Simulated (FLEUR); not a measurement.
# Fe3Ge: which magnetic order is lowest

Aim: find out whether Fe3Ge carries moments, and which collinear order costs least.

Program: FLEUR MaX-R8.1. Level of theory: PBE; all-electron FLAPW, Dirac cores, scalar-relativistic bands. Results are calculated unless marked as measured.

## (1) The starting structure

The structure is cubic, space group Pm-3m (No. 221). The conventional cell has a = 3.661 Å, b = 3.661 Å, c = 3.661 Å, α = 90.00°, β = 90.00°, γ = 90.00°. Nearest to Fe lie 4 Ge at 2.59 Å and 8 Fe at 2.59 Å. Ge has 12 Fe at 2.59 Å nearest. Farther neighbours are not listed.

Coordinates:

```xyz
4
Lattice="3.6605 0.0000 0.0000 0.0000 3.6605 0.0000 0.0000 0.0000 3.6605" Properties=species:S:1:pos:R:3 pbc="T T T"
Fe    0.0000    1.8303    1.8303
Fe    1.8303    1.8303    0.0000
Fe    1.8303    0.0000    1.8303
Ge    0.0000    0.0000    0.0000
```

The cell comes from a database of computed structures and need not be the stable phase.

## (2) Start 1: ferro +++

The parallel start comes first: it shows whether parallel moments hold.

inpgen writes inp.xml from crystal.txt; cutoffs, mixing, functional, smearing and local orbitals are then set in the file. The k list default-1 (kpts.xml, not shown) is a Γ-centred 8×8×8 mesh; where the ranks do not divide the number of points, some are split in two of half the weight.

inp.xml reads:

```
<?xml version="1.0" encoding="UTF-8" standalone="no"?>
<fleurInput fleurInputVersion="0.39">
   <comment>
      Fe3Ge
   </comment>
   <calculationSetup>
      <cutoffs Kmax="3.6" Gmax="10.8" GmaxXC="10.8" numbands="0"/>
      <scfLoop itmax="90" minDistance="0.00002" maxIterBroyd="15" imix="Anderson" alpha="0.05" precondParam="0.0" spinf="2.0" sdNocoIR="T"/>
      <coreElectrons ctail="T" frcor="F" kcrel="0" coretail_lmax="0"/>
      <xcFunctional name="pbe" relativisticCorrections="F"/>
      <magnetism jspins="2"/>
      <soc l_soc="F" theta="0.0" phi="0.0" spav="F"/>
      <expertModes spex="0" secvar="F"/>
      <geometryOptimization l_f="F" forcealpha="1.0" forcemix="BFGS" epsdisp="0.00001" epsforce="0.00001"/>
      <ldaU l_linMix="F" mixParam="0.05" spinf="1.0"/>
   </calculationSetup>
   <cell>
      <bzIntegration valenceElectrons="62.0" mode="hist" fermiSmearingEnergy="0.00183747">
         <kPointListSelection listName="default-1"/>
         <xi:include xmlns:xi="http://www.w3.org/2001/XInclude" href="kpts.xml"> </xi:include>
      </bzIntegration>
      <xi:include xmlns:xi="http://www.w3.org/2001/XInclude" href="sym.xml"> </xi:include>
      <bulkLattice scale="1.0">
         <bravaisMatrix>
            <row-1>    6.9173434617558840     0.0000000000000000     0.0000000000000000</row-1>
            <row-2>    0.0000000000000000     6.9173434617558840     0.0000000000000000</row-2>
            <row-3>    0.0000000000000000     0.0000000000000000     6.9173434617558840</row-3>
         </bravaisMatrix>
      </bulkLattice>
   </cell>
   <atomSpecies>
      <species name="Iron (Fe) 2.800" element="Fe" atomicNumber="26">
         <mtSphere radius="2.38" gridPoints="787" logIncrement="0.016"/>
         <atomicCutoffs lmax="8" lnonsphr="6"/>
         <electronConfig flipSpins="F">
            <coreConfig>(1s1/2) (2s1/2) (2p1/2) (2p3/2)</coreConfig>
            <valenceConfig>(3s1/2) (3p1/2) (3p3/2) (4s1/2) (3d3/2) (3d5/2)</valenceConfig>
            <stateOccupation state="(3d3/2)" spinUp="1.4" spinDown="1.0"/>
            <stateOccupation state="(3d5/2)" spinUp="3.0" spinDown="0.6"/>
         </electronConfig>
         <energyParameters s="4" p="4" d="3" f="4"/>
         <lo type="SCLO" l="0" n="3" eDeriv="0"/>
         <lo type="SCLO" l="1" n="3" eDeriv="0"/>
      </species>
      <species name="Germanium (Ge)" element="Ge" atomicNumber="32">
         <mtSphere radius="2.38" gridPoints="787" logIncrement="0.016"/>
         <atomicCutoffs lmax="8" lnonsphr="6"/>
         <electronConfig flipSpins="F">
            <coreConfig>(1s1/2) (2s1/2) (2p1/2) (2p3/2) (3s1/2) (3p1/2) (3p3/2)</coreConfig>
            <valenceConfig>(4s1/2) (3d3/2) (3d5/2) (4p1/2) (4p3/2)</valenceConfig>
            <stateOccupation state="(4p1/2)" spinUp="0.333333" spinDown="0.333333"/>
            <stateOccupation state="(4p3/2)" spinUp="0.666667" spinDown="0.666667"/>
         </electronConfig>
         <energyParameters s="4" p="4" d="3" f="4"/>
      </species>
   </atomSpecies>
   <atomGroups>
      <atomGroup species="Iron (Fe) 2.800">
         <relPos label="                   1">.0000000000 1.000/2.000 1.000/2.000</relPos>
         <relPos label="                   2">1.000/2.000 1.000/2.000 .0000000000</relPos>
         <relPos label="                   3">1.000/2.000 .0000000000 1.000/2.000</relPos>
         <force calculate="T" relaxXYZ="TTT"/>
      </atomGroup>
      <atomGroup species="Germanium (Ge)">
         <relPos label="                   4">.0000000000 .0000000000 .0000000000</relPos>
         <force calculate="T" relaxXYZ="TTT"/>
      </atomGroup>
   </atomGroups>
   <output dos="F" band="F" slice="F">
      <bandDOS minEnergy="-.5*Htr" maxEnergy="0.5*Htr" sigma="0.015" storeEVData="T"/>
      <plotting iplot="0" polar="F">
         <plot TwoD="T" vec1="  1.0  0.0  0.0" vec2="  0.0  1.0  0.0" vec3="  0.0  0.0  1.0" zero="  0.0  0.0  0.0" file="plot"/>
      </plotting>
      <moessbauerParams electricFieldGradient="F" isomerShift="F" coreHyperfine="F" valenceHyperfine="F"/>
   </output>
</fleurInput>
```

crystal.txt reads:

```
Fe3Ge
&input film=F cartesian=F /
3.66050052000  0.00000000000  0.00000000000
0.00000000000  3.66050052000  0.00000000000
0.00000000000  0.00000000000  3.66050052000
1.8897261246
1.0 1.0 1.0

4
26 0.00000000000  0.50000000000  0.50000000000 : 2.800
26 0.50000000000  0.50000000000  0.00000000000 : 2.800
26 0.50000000000  0.00000000000  0.50000000000 : 2.800
32 0.00000000000  0.00000000000  0.00000000000

&kpt div1=8 div2=8 div3=8 gamma=T /
```

On the command line:

```sh
$ OMP_NUM_THREADS=1 inpgen -f crystal.txt > inpgen.log  # inp.xml is then edited as shown
$ OMP_NUM_THREADS=1 mpirun -n 4 fleur_MPI > fleur.log
```

What it wrote:

```text
Welcome to FLEUR        (www.flapw.de)
      MaX-Release 8.1          (www.max-centre.eu)

 ========== k-point set info ==========
 Selected k-point list: default-1
 k-point list type: mesh
 0 x 0 x 0
 Number of k points: 36

 ------------Calculation Setup---------------------------
 Number of MPI-tasks      :            4
 Number of PE/node        :            4
 Number of OMP-threads    :            1
 k-points in parallel     :            4
 pe's per k-point         :            1
 No of k-point loops      :            9
 Eigenvalue solver        :       lapack
 Number of basis functions:          304
 Approximate size of matrices (H+S) per k-point:         0.001 GB
 --------------------------------------------------------
 Iteration:     1   Distance:      11.83882571 me/bohr^3
 Iteration:     2   Distance:      11.31961094 me/bohr^3
 Iteration:     3   Distance:       7.11660825 me/bohr^3
 Iteration:     4   Distance:       4.30441898 me/bohr^3
 Iteration:     5   Distance:       3.85585661 me/bohr^3
 Iteration:     6   Distance:       1.35723287 me/bohr^3
 Iteration:     7   Distance:       1.07201787 me/bohr^3
 Iteration:     8   Distance:       0.76242495 me/bohr^3
 Iteration:     9   Distance:       0.47786136 me/bohr^3
 Iteration:    10   Distance:       0.23479441 me/bohr^3
 Iteration:    11   Distance:       0.22745100 me/bohr^3
 Iteration:    12   Distance:       0.05546017 me/bohr^3
 Iteration:    13   Distance:       0.03355466 me/bohr^3
 Iteration:    14   Distance:       0.02274653 me/bohr^3
 Iteration:    15   Distance:       0.00574046 me/bohr^3
 Iteration:    16   Distance:       0.00558387 me/bohr^3
 Iteration:    17   Distance:       0.00447424 me/bohr^3
 Iteration:    18   Distance:       0.00144996 me/bohr^3
 Iteration:    19   Distance:       0.00058240 me/bohr^3
 Iteration:    20   Distance:       0.00015925 me/bohr^3
 Iteration:    21   Distance:       0.00016500 me/bohr^3
 Iteration:    22   Distance:       0.00004520 me/bohr^3
 Iteration:    23   Distance:       0.00001824 me/bohr^3

 ********************************************************************
 Run finished successfully
 Stop message:
   all done
 ********************************************************************

--- out.xml (last complete iteration) ---
<iteration numberForCurrentRun="   23" overallNumber="   23">
         <energyParameters units="Htr">
            <atomicEP atomType="1" spin="1" branch="4s" branchLowest="-2.86" branchHighest="1.69" value="0.2187038787"/>
            <atomicEP atomType="1" spin="1" branch="4p" branchLowest="-1.60" branchHighest="2.24" value="0.3517869795"/>
            <atomicEP atomType="1" spin="1" branch="3d" branchLowest="-9.99" branchHighest="0.40" value="0.2888242975"/>
            <atomicEP atomType="1" spin="1" branch="4f" branchLowest="-9.99" branchHighest="3.34" value="0.6652215857"/>
            <loAtomicEP atomType="1" spin="1" branch="3s" branchLowest="-29.50" branchHighest="-2.86" value="-2.8640530201"/>
            <loAtomicEP atomType="1" spin="1" branch="3p" branchLowest="-25.04" branchHighest="-1.60" value="-1.6172566680"/>
            <atomicEP atomType="2" spin="1" branch="4s" branchLowest="-5.65" branchHighest="0.78" value="0.0228779406"/>
            <atomicEP atomType="2" spin="1" branch="4p" branchLowest="-3.71" branchHighest="1.41" value="0.2509972420"/>
            <atomicEP atomType="2" spin="1" branch="3d" branchLowest="-9.99" branchHighest="-0.52" value="-0.5332359674"/>
            <atomicEP atomType="2" spin="1" branch="4f" branchLowest="-9.99" branchHighest="3.25" value="0.6205602683"/>
            <atomicEP atomType="1" spin="2" branch="4s" branchLowest="-2.76" branchHighest="1.76" value="0.2183004605"/>
            <atomicEP atomType="1" spin="2" branch="4p" branchLowest="-1.51" branchHighest="2.31" value="0.3451822230"/>
            <atomicEP atomType="1" spin="2" branch="3d" branchLowest="-9.99" branchHighest="0.50" value="0.3546223434"/>
            <atomicEP atomType="1" spin="2" branch="4f" branchLowest="-9.99" branchHighest="3.40" value="0.6538729411"/>
            <loAtomicEP atomType="1" spin="2" branch="3s" branchLowest="-29.46" branchHighest="-2.76" value="-2.7684507784"/>
            <loAtomicEP atomType="1" spin="2" branch="3p" branchLowest="-25.01" branchHighest="-1.51" value="-1.5239957365"/>
            <atomicEP atomType="2" spin="2" branch="4s" branchLowest="-5.65" branchHighest="0.78" value="0.0071959813"/>
            <atomicEP atomType="2" spin="2" branch="4p" branchLowest="-3.71" branchHighest="1.40" value="0.2316358202"/>
            <atomicEP atomType="2" spin="2" branch="3d" branchLowest="-9.99" branchHighest="-0.53" value="-0.5342354107"/>
            <atomicEP atomType="2" spin="2" branch="4f" branchLowest="-9.99" branchHighest="3.24" value="0.5990722330"/>
         </energyParameters>
         <bandgap value="0.0202351452" units="eV"/>
         <sumValenceSingleParticleEnergies value="-43.1862575540" units="Htr"/>
         <FermiEnergy value="0.3862947467" units="Htr"/>
         <valenceDensity>
            <mtCharges spin="1">
               <mtCharge atomType="1" total="8.7059878" s="1.2011149" p="3.2158375" d="4.2692005" f="0.0154341"/>
               <mtCharge atomType="2" total="6.2594295" s="0.5727664" p="0.6338484" d="5.0265881" f="0.0201200"/>
            </mtCharges>
            <mtCharges spin="2">
               <mtCharge atomType="1" total="6.4356561" s="1.1969774" p="3.2237726" d="1.9977531" f="0.0142703"/>
               <mtCharge atomType="2" total="6.4031255" s="0.5712399" p="0.7944704" d="5.0180013" f="0.0155690"/>
            </mtCharges>
            <spinDependentCharge spin="1" total="34.2835444" interstitial="1.9061516" mtSpheres="32.3773928"/>
            <spinDependentCharge spin="2" total="27.7164556" interstitial="2.0063617" mtSpheres="25.7100939"/>
            <totalCharge value="62.0000000001"/>
         </valenceDensity>
         <coreStates atomType="     1" atomicNumber=" 26" spin="1" kinEnergy="    574.6578878701" eigValSum="   -361.1419572130" lostElectrons=" 0.000000">
            <state n="1" l="0" j="0.5" energy="-256.5178796125" weight="1.0000000000"/>
            <state n="2" l="0" j="0.5" energy="-29.5008373748" weight="1.0000000000"/>
            <state n="2" l="1" j="0.5" energy="-25.3465830925" weight="1.0000000000"/>
            <state n="2" l="1" j="1.5" energy="-24.8883285666" weight="2.0000000000"/>
         </coreStates>
         <coreStates atomType="     1" atomicNumber=" 26" spin="2" kinEnergy="    575.0901050687" eigValSum="   -361.0043853094" lostElectrons=" 0.000000">
            <state n="1" l="0" j="0.5" energy="-256.5181390688" weight="1.0000000000"/>
            <state n="2" l="0" j="0.5" energy="-29.4586878577" weight="1.0000000000"/>
            <state n="2" l="1" j="0.5" energy="-25.3153061052" weight="1.0000000000"/>
            <state n="2" l="1" j="1.5" energy="-24.8561261389" weight="2.0000000000"/>
         </coreStates>
         <coreStates atomType="     2" atomicNumber=" 32" spin="1" kinEnergy="    993.1517910335" eigValSum="   -599.3294442161" lostElectrons=" 0.000189">
            <state n="1" l="0" j="0.5" energy="-402.1592621764" weight="1.0000000000"/>
            <state n="2" l="0" j="0.5" energy="-49.8576761585" weight="1.0000000000"/>
            <state n="2" l="1" j="0.5" energy="-44.2868845131" weight="1.0000000000"/>
            <state n="2" l="1" j="1.5" energy="-43.1156062406" weight="2.0000000000"/>
            <state n="3" l="0" j="0.5" energy="-5.6544874941" weight="1.0000000000"/>
            <state n="3" l="1" j="0.5" energy="-3.8181010988" weight="1.0000000000"/>
            <state n="3" l="1" j="1.5" energy="-3.6609101470" weight="2.0000000000"/>
         </coreStates>
         <coreStates atomType="     2" atomicNumber=" 32" spin="2" kinEnergy="    993.1494701709" eigValSum="   -599.3320402751" lostElectrons=" 0.000192">
            <state n="1" l="0" j="0.5" energy="-402.1596429545" weight="1.0000000000"/>
            <state n="2" l="0" j="0.5" energy="-49.8577014528" weight="1.0000000000"/>
            <state n="2" l="1" j="0.5" energy="-44.2871321058" weight="1.0000000000"/>
            <state n="2" l="1" j="1.5" energy="-43.1158391434" weight="2.0000000000"/>
            <state n="3" l="0" j="0.5" energy="-5.6547956385" weight="1.0000000000"/>
            <state n="3" l="1" j="0.5" energy="-3.8184836939" weight="1.0000000000"/>
            <state n="3" l="1" j="1.5" energy="-3.6613030713" weight="2.0000000000"/>
         </coreStates>
         <allElectronCharges>
            <spinDependentCharge spin="1" total="58.2835444" interstitial="1.9063251" mtSpheres="56.3772193"/>
            <spinDependentCharge spin="2" total="51.7164556" interstitial="2.0065378" mtSpheres="49.7099178"/>
            <totalCharge value="109.9999999878"/>
         </allElectronCharges>
         <magneticMomentsInMTSpheres units="muBohr">
            <globalMagMoment atomType="1" vec="0.00000   0.00000   2.27033"/>
            <localMagMoment atomType="1" vec="0.00000   0.00000   2.27033"/>
            <globalMagMoment atomType="2" vec="0.00000   0.00000  -0.14369"/>
            <localMagMoment atomType="2" vec="0.00000   0.00000  -0.14369"/>
         </magneticMomentsInMTSpheres>
         <moessbauerParams unitsHFF="kG" unitsIS="e/bohr^3" unitsEFG="Htr/bohr^2">
         </moessbauerParams>
         <totalEnergy value="    -5917.5009293838" units="Htr">
            <sumOfEigenvalues value="    -3408.2867696126">
               <coreElectrons value="-3365.1005120586"/>
               <valenceElectrons value="-43.1862575540"/>
            </sumOfEigenvalues>
            <densityCoulombPotentialIntegral value="-9100.6827997750"/>
            <densityEffectivePotentialIntegral value="-9422.4335049175"/>
            <chargeDenXCDenIntegral value="-247.7060835482"/>
            <FockExchangeEnergyValence value="0.0000000000"/>
            <FockExchangeEnergyCore value="0.0000000000"/>
            <atomTypeDependentContributions atomType="1">
               <electronNucleiInteractionDifferentMTs value="4564.7880944663"/>
               <MadelungTerm value="-27.6139186161"/>
            </atomTypeDependentContributions>
            <atomTypeDependentContributions atomType="2">
               <electronNucleiInteractionDifferentMTs value="2527.3842970217"/>
               <MadelungTerm value="-13.8138711490"/>
            </atomTypeDependentContributions>
            <tkbTimesEntropy value="0.0007819034"/>
            <freeEnergy value="-5917.5017112872"/>
            <extrapolationTo0K value="-5917.5013203355"/>
         </totalEnergy>
         <densityConvergence units="me/bohr^3">
            <chargeDensity spin="1" distance="0.0000059940"/>
            <chargeDensity spin="2" distance="0.0000157644"/>
            <overallChargeDensity distance="0.0000153640"/>
            <spinDensity distance="0.0000182438"/>
         </densityConvergence>
      </iteration>
```

Run time: 19 s. Hardware: 4 MPI ranks of Intel Xeon 6975P-C (Granite Rapids), shared host; peak memory 0.23 GiB; 73 s of CPU time.

Spin moment in the muffin-tin sphere by atom:

```tsv
atom	spin moment in the muffin-tin sphere (μB)
Fe1	2.27
Fe2	2.27
Fe3	2.27
Ge4	-0.14
```

This step gave:

```yaml
free_energy: -161023.4247 eV
program_s_band_gap_on_this_mesh_in_a_metal_only_a_level_spacing: 0.02024 eV
magnetization: 6.567 μB
final_state: ferromagnetic, with opposed induced moments
```

After 23 cycles the largest moment stands at 2.27 μB.

(Continued in part 2 of 3.)

[Logs and program files are shortened in this print: banners, set-up blocks, solver, clock and traceback lines can be left out without a mark of their own.]

[Logs are printed without paths, hosts, clocks, repeated set-up lines and the standing remarks that a program may print on its own settings, such as how far it seeks lower states.]

[Hosts, paths, dates, database ids (printed as entryN), source tags and the programs' standing remarks are cut or masked in the printed files.]

[Where a cell is said to come from a database of computed structures, the database is the Materials Project.]
